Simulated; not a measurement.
# ZnGa2S4 (P-42m): Bi_Zn, q = +1, part 2 of 2

Aim: the structure, spin and electronic states of Bi_Zn in ZnGa2S4 (P-42m) with charge +1. The model is a cell of 56 host atoms with 1 Zn taken out and 1 Bi put in.

Plane-wave PAW DFT, PBEsol; relaxation and single points of a defect supercell at fixed charge in a uniform background.

So far: Set-up; Relaxing the atoms, PBEsol.

### 3. Levels and charges at this geometry

Level of this step: plane-wave PAW DFT, PBEsol; single point of a charged defect supercell on the structure relaxed with PBEsol.

Defect states can disperse in a cell of this size, so the energy is taken again at a 2×2×2 shifted mesh, on the relaxed structure. This run also reports how far each state near the gap is spread.

The sampling is now a 2×2×2 shifted mesh.

Contents of qp1.point/input.yaml:

```yaml
crystal:
  checkpoint: "../qp1.relax.run"
  host: checkpoint
total_charge: 1
basis:
  ecutwfc: 420
  xc_grid: 2
hamiltonian:
  xc: pbesol
kpoints:
  mp_grid: { grid: [2, 2, 2], shift: [0.5, 0.5, 0.5] }
scf:
  occupations: { method: fermi_dirac, width: 0.01 }
  max_iter: 100
output:
  forces: true
  eigenvalues: true
  charged_corrections:
    epsilon: [6.37, 6.37, 6.3]
    static_epsilon: [9.81, 9.81, 9.2]
    defect_position: [0.5, 0.5, 0.5]
  eigenstates: { localisation: true }
  populations: true
  band_densities: [{ bands: [v1, v1] }, { bands: [c1, c1] }]
  write_density: true
  write_potential: true
  volumetric_format: npy
  elf: true
checkpoint:
  read: "../qp1.relax.run"
  write: "../qp1.point.run"
  compress: false
  write_wavefunctions: false
  write_every: 100000
```

Run with:

```bash
$ dft run input.yaml --threads 4 --pin off --max-ram 6594MiB --backend cpu --events-out ev --progress --plain --runs-dir out
```

Numbers of over 12 decimals in the logs are rounded to 6 here.

Output:

```text
[...]
crystal.checkpoint: the structure is that of <dir>, a `relax` run, at its step 6: its result, under pbesol at a charge of 1 e; 56 atoms read, 0 with a starting moment; crystal.structure_sha256 for this input is
[...]
Crystal: 56 atoms, lattice volume = 1133.260 Å³
Basis set: ecut = 420 eV, 22207 PW (Γ), exchange–correlation on 144×144×144 points (8 copies of the dense FFT grid, shifted against one another)
Bands: 305, of which v1, the nominal top of the filled ones, is band 249 counted from 1 (248 counted from 0)
Symmetry: 1 space group operations
[...]
k-points: 4 of 8 (time reversal used)
[...]
SCF iter   8: F=-123462.500016 eV  HF=-123462.500016 eV  |F-HF|=2.04e-8  |Δ(HF+E_count)|=   4.80e-7  Δρ=1.99e-6  dr2=4.64e-8  ethr=2.01e-11  ⟨swp⟩=9.0  Hψ=8829  notcnv=0
SCF 1 converged in 8 iterations: F = -123462.500016 eV  dr2 = 4.64e-8
[...]
SCF converged after 8 iterations
Free energy (F): -123462.500016 eV
[...]
Internal energy: -123462.500016 eV  (E = F + TS)
E sigma→0 (E₀):  -123462.500016 eV
Fermi energy:    7.388627 eV
[...]
--- Forces (eV/Å), atoms counted from 1 ---
  atom   1  Zn     0.00049243    -0.00043389     0.00030631
  atom   2  Ga     0.00865305     0.00147634     0.01467482
  [... 8 atoms left out ...]
  atom  11  S      0.01272071     0.01355733    -0.04830268
  [... 5 atoms left out ...]
  atom  17  Ga     0.02035604    -0.00501869     0.02548055
  [... 3 atoms left out ...]
  atom  21  S      0.01410178    -0.01349355     0.04917990
  [... 8 atoms left out ...]
  atom  30  Ga    -0.00411164     0.01955505     0.02523008
  [... 3 atoms left out ...]
  atom  34  S     -0.01303039     0.01322760     0.04770779
  [... 9 atoms left out ...]
  atom  44  Ga     0.00536490    -0.02029990     0.02579077
  atom  45  Ga    -0.01984465     0.00491058     0.02533434
  [... 4 atoms left out ...]
  atom  50  Bi    -0.00041743     0.00037195     0.00017089
  atom  51  Ga    -0.00557559    -0.01944406    -0.02593792
  [... 2 atoms left out ...]
  atom  54  S     -0.01328276    -0.01326903    -0.04824549
  [... 2 atoms left out ...]
  max |Σ_I F_I| component: 2.31e-6 eV/Å
[...]
F Makov-Payne    = n/a  (the rows are of the electrons' constant alone; dft place-levels tells what screens the charge)
[...]
--- Band table (eV) ---
[...]
[... further k-points left out ...]
--- Löwdin populations: 56 sites ---
  site symbol       q [e]
     0     Zn     10.7026
     1     Ga     12.7454
  [... 8 atoms left out ...]
    10      S      6.1468
  [... 5 atoms left out ...]
    16     Ga     12.7626
  [... 3 atoms left out ...]
    20      S      6.1470
  [... 8 atoms left out ...]
    29     Ga     12.7626
  [... 3 atoms left out ...]
    33      S      6.1467
  [... 9 atoms left out ...]
    43     Ga     12.7626
    44     Ga     12.7625
  [... 4 atoms left out ...]
    49     Bi     14.1528
    50     Ga     12.7626
  [... 2 atoms left out ...]
    53      S      6.1468
  [... 2 atoms left out ...]
  spilling = 0.006291 (of n_electrons = 498.000000)
--- Band densities, each state counted as filled ---
  window                                       electrons  max residual (eV)  cut levels
  bands: [v1, v1]                               2.000000             1.9e-9           0
  bands: [c1, c1]                               2.000000             5.1e-5           0
```

It took 2.3 min on 4 threads of Arm Neoverse V1, shared host; peak memory 4.7 GiB; 9 min of CPU time.

Under PBEsol at a 2×2×2 shifted mesh the largest force component on this structure is 0.10 eV/Å, so it isn't at rest in these settings.

From eigenstates.tsv, first k-point; energies on the run's zero. The participation number counts the atoms that a state is spread over, of 56; bands count from 0.

```
spin  band  energy (eV)  occupation  participation  largest share on  share
both   243        5.551        2.00           18.5                S5   0.17
both   244        5.721        2.00           16.1               S35   0.14
both   245        5.731        2.00           38.4                S5   0.05
both   246        5.814        2.00           15.1               S27   0.12
both   247        5.860        2.00           22.6                S6   0.08
both   248        6.304        2.00           10.3               S11   0.14
both   249        8.473        0.00           18.3              Bi50   0.19
both   250        8.557        0.00           20.1              Bi50   0.16
both   251        8.572        0.00            9.3              Bi50   0.28
both   252        8.692        0.00           27.6              Bi50   0.13
both   253        8.851        0.00           18.3              Bi50   0.18
```

Under PBEsol at the first k-point of a 2×2×2 shifted mesh, the highest filled state is spread over 10 of 56 atoms, and the lowest empty one, 2.17 eV above it, is spread over 18 of 56 atoms.

Valence electrons by atom (Löwdin), nearest atoms first, with the excess over far atoms of the same element, which can also hold differences between inequivalent host sites (the log counts sites from 0):

```
atom  distance from the centre (Å)  electrons  excess
Bi50                          0.00     14.153       -
 S34                          2.65      6.147  -0.175
 S21                          2.65      6.147  -0.175
 S54                          2.65      6.147  -0.175
 S11                          2.65      6.147  -0.175
Ga45                          3.81     12.763   0.017
Ga44                          3.81     12.763   0.017
Ga30                          3.81     12.763   0.017
```

Smooth density of the highest filled band in the ac plane at fractional y = 0.500, through the centre, with atoms of Zn and Ga and Bi within 0.45 Å of it.

Values in units of 1e-2 Å⁻³, 13 rows by 16 columns, each cell a mean:
```
0.2 0.1 0.0 0.0 0.0 0.0 0.0 0.0 0.1 0.0 0.0 0.0 0.0 0.0 0.0 0.1
0.0 0.0 0.0 0.0 0.0 0.0 0.0 0.0 0.0 0.0 0.0 0.0 0.0 0.0 0.0 0.0
0.0 0.0 0.0 0.1 0.1 0.0 0.0 0.0 0.0 0.0 0.0 0.0 0.1 0.0 0.0 0.0
0.0 0.0 0.0 0.1 0.1 0.1 0.2 0.1 0.1 0.1 0.1 0.1 0.1 0.0 0.0 0.0
0.0 0.0 0.0 0.0 0.1 0.4 0.3 0.2 0.2 0.2 0.4 0.2 0.0 0.0 0.0 0.0
0.0 0.0 0.0 0.0 0.1 0.1 0.6 2.1 2.2 1.2 0.1 0.1 0.0 0.0 0.0 0.0
0.0 0.0 0.0 0.0 0.0 0.1 1.6 1.1 0.1 2.3 0.2 0.0 0.0 0.0 0.0 0.0
0.0 0.0 0.0 0.0 0.1 0.2 0.3 1.7 2.0 0.7 0.2 0.1 0.0 0.0 0.0 0.0
0.0 0.0 0.0 0.0 0.1 0.3 0.3 0.1 0.1 0.2 0.4 0.1 0.0 0.0 0.0 0.0
0.0 0.0 0.0 0.1 0.2 0.1 0.1 0.1 0.1 0.1 0.1 0.1 0.2 0.0 0.0 0.0
0.0 0.0 0.0 0.1 0.0 0.0 0.0 0.0 0.0 0.0 0.0 0.0 0.1 0.0 0.0 0.0
0.0 0.0 0.0 0.0 0.0 0.0 0.0 0.0 0.0 0.0 0.0 0.0 0.0 0.0 0.0 0.0
0.3 0.1 0.0 0.0 0.0 0.0 0.0 0.1 0.1 0.0 0.0 0.0 0.0 0.0 0.0 0.2
```
Columns run along a (10.3 Å), rows up along c (10.6 Å). Atoms in or near the plane, at fractional coordinates: Zn at (0.00, 0.00), Ga at (0.24, 0.24), Zn at (0.00, 0.50), Ga at (0.24, 0.76), Zn at (0.50, 0.00), Ga at (0.76, 0.24), Bi at (0.50, 0.50), Ga at (0.76, 0.76).

Smooth density of the lowest empty band in the ac plane at fractional y = 0.500, through the centre, with atoms of Zn and Ga and Bi within 0.45 Å of it.

Ten even steps from '0' (-1.02 × 1e-2 Å⁻³) to '9' (3.20 × 1e-2 Å⁻³), each cell a mean:
```
32222222222222222222222222223
22222222222222222222222222222
22222223322222222222233222222
22222233332222222222333322222
22222333332222222223333322222
22222310232222222223310322222
22222322332222222222332322222
22222233322222222222233322222
22222222223333333333222222222
22222222334555445543322222222
22222222345775546864332222222
22222223347985775985432222222
22222223346985666985332222222
22222222335665446754332222222
22222222233444444443322222222
22222233222333333332223222222
22222333322222222222333322222
22222321332222222222321322222
22222321332222222223321322222
22222233332222222222333322222
22222233322222222222333222222
22222222222222222222222222222
22222222222222222222222222222
42222222222222222222222222223
```
Columns run along a (10.3 Å), rows up along c (10.6 Å). Atoms in or near the plane, at fractional coordinates: Zn at (0.00, 0.00), Ga at (0.24, 0.24), Zn at (0.00, 0.50), Ga at (0.24, 0.76), Zn at (0.50, 0.00), Ga at (0.76, 0.24), Bi at (0.50, 0.50), Ga at (0.76, 0.76).

Valence density in the ac plane at fractional y = 0.500, through the centre, with atoms of Zn and Ga and Bi within 0.45 Å of it. It is the smooth field of the valence electrons, not physical close to the nuclei.

Ten steps, logarithmic in the rise over the least value, from '_' (0 e/Å³) to '@' (34 e/Å³), each cell a mean:
```
%%++::__________________::++%%##--..________________..--**
::::..__________________..::::::....________________....::
__________________________________________________________
__________..........__________________............________
________..::++**==..__________________..::++**==..________
________..--%%@@##::__________________..==%%@@**::________
________..::**##++..__________________..--**##==..________
________....::::....____________________..::::....________
__________________________________________________________
......__________________....::::..____________________....
++--..________________..::==++++--..________________..::==
@@**::________________..--++****++::________________..==%%
%%++::________________..--++****==::________________..--**
::::..__________________..--==--::..________________....::
__________________________........________________________
__________........________________________........________
________....--==--..__________________..::--==::..________
________..--%%@@**::__________________..==%%@@**::________
________..--##@@**::..________________..--%%@@**::________
________....----::..__________________....----::..________
____________....__________________________......__________
....______________________........____________________....
++--..__________________..--++==::..________________..::==
@@**::__________________::**@@%%==..________________..==%%
```
Columns run along a (10.3 Å), rows up along c (10.6 Å). Atoms in or near the plane, at fractional coordinates: Zn at (0.00, 0.00), Ga at (0.24, 0.24), Zn at (0.00, 0.50), Ga at (0.24, 0.76), Zn at (0.50, 0.00), Ga at (0.76, 0.24), Bi at (0.50, 0.50), Ga at (0.76, 0.76).

From the caveats of place-levels on the PBEsol run of this state at a 2×2×2 shifted mesh, each cut to its opening words:

- charge +1: how wide its charge is, is not read beside other atoms or cores, and a band state would take no correction
- charge +1: its displacements don't fall off away from the defect: farther atoms stand 0.041 Å off the host's places

### 4. Outcome

```yaml
charge: +1
total_moment: none, the run has no spin polarisation
energy_gained_in_the_first_finished_relaxation_of_this_state_as_set_up: 3.52 eV, from the randomly displaced start
largest_displacement_from_the_ideal_sites: 0.33 Å
neighbours_of_bi50: S 2.65, S 2.65, S 2.65, S 2.65, Ga 3.81, Ga 3.81, Ga 3.81, Ga 3.81, Ga 3.81, Ga 3.81, Ga 3.82, Ga 3.82 Å
correction_by_place_levels_image_charge_and_alignment_pbesol: 0.43 eV
move_of_bi50_off_its_site: 0.00 Å
highest_filled_state_at_the_first_k_point: spread over 10 of 56 atoms
lowest_empty_state_at_the_first_k_point: 2.17 eV above it, spread over 18 of 56 atoms
```

What this shows: At charge +1 the cell relaxes by 3.52 eV from its start (a figure that depends in part on that start) in its first finished relaxation; after the last one (PBEsol) atoms stand up to 0.33 Å from the ideal sites; at the first k-point the highest filled state is spread over 10 of 56 atoms and the lowest empty one lies 2.17 eV above it. place-levels (PBEsol) holds charge +1 at 0 μB, and puts (+1/0) at 2.03 eV (with band filling) above the valence top, with a gap of 2.03 eV. The energy fell by 3.523 eV from the randomly displaced start; against the sites as typed, S21 ends farthest off, by 0.33 Å, once the mean shift is taken out. What this leaves open: PBEsol makes the gap too small and tends to spread out bound carriers; spin–orbit coupling, which can matter with heavy atoms, is left out; force components of up to 0.10 eV/Å remain in a run at the final settings.

[Logs are printed without paths, hosts, clocks, repeated set-up lines and the standing remarks that a program may print on its own settings, such as how far it seeks lower states.]

[Hosts, paths, dates, database ids (printed as entryN), source tags and the programs' standing remarks are cut or masked in the printed files.]

[A defect's name tells the site on which it was built; relaxed atoms can leave that site.]

[For some hosts the program warned that the k-mesh of the response run may be too coarse for force constants and the static dielectric constant; such warnings are not shown here.]
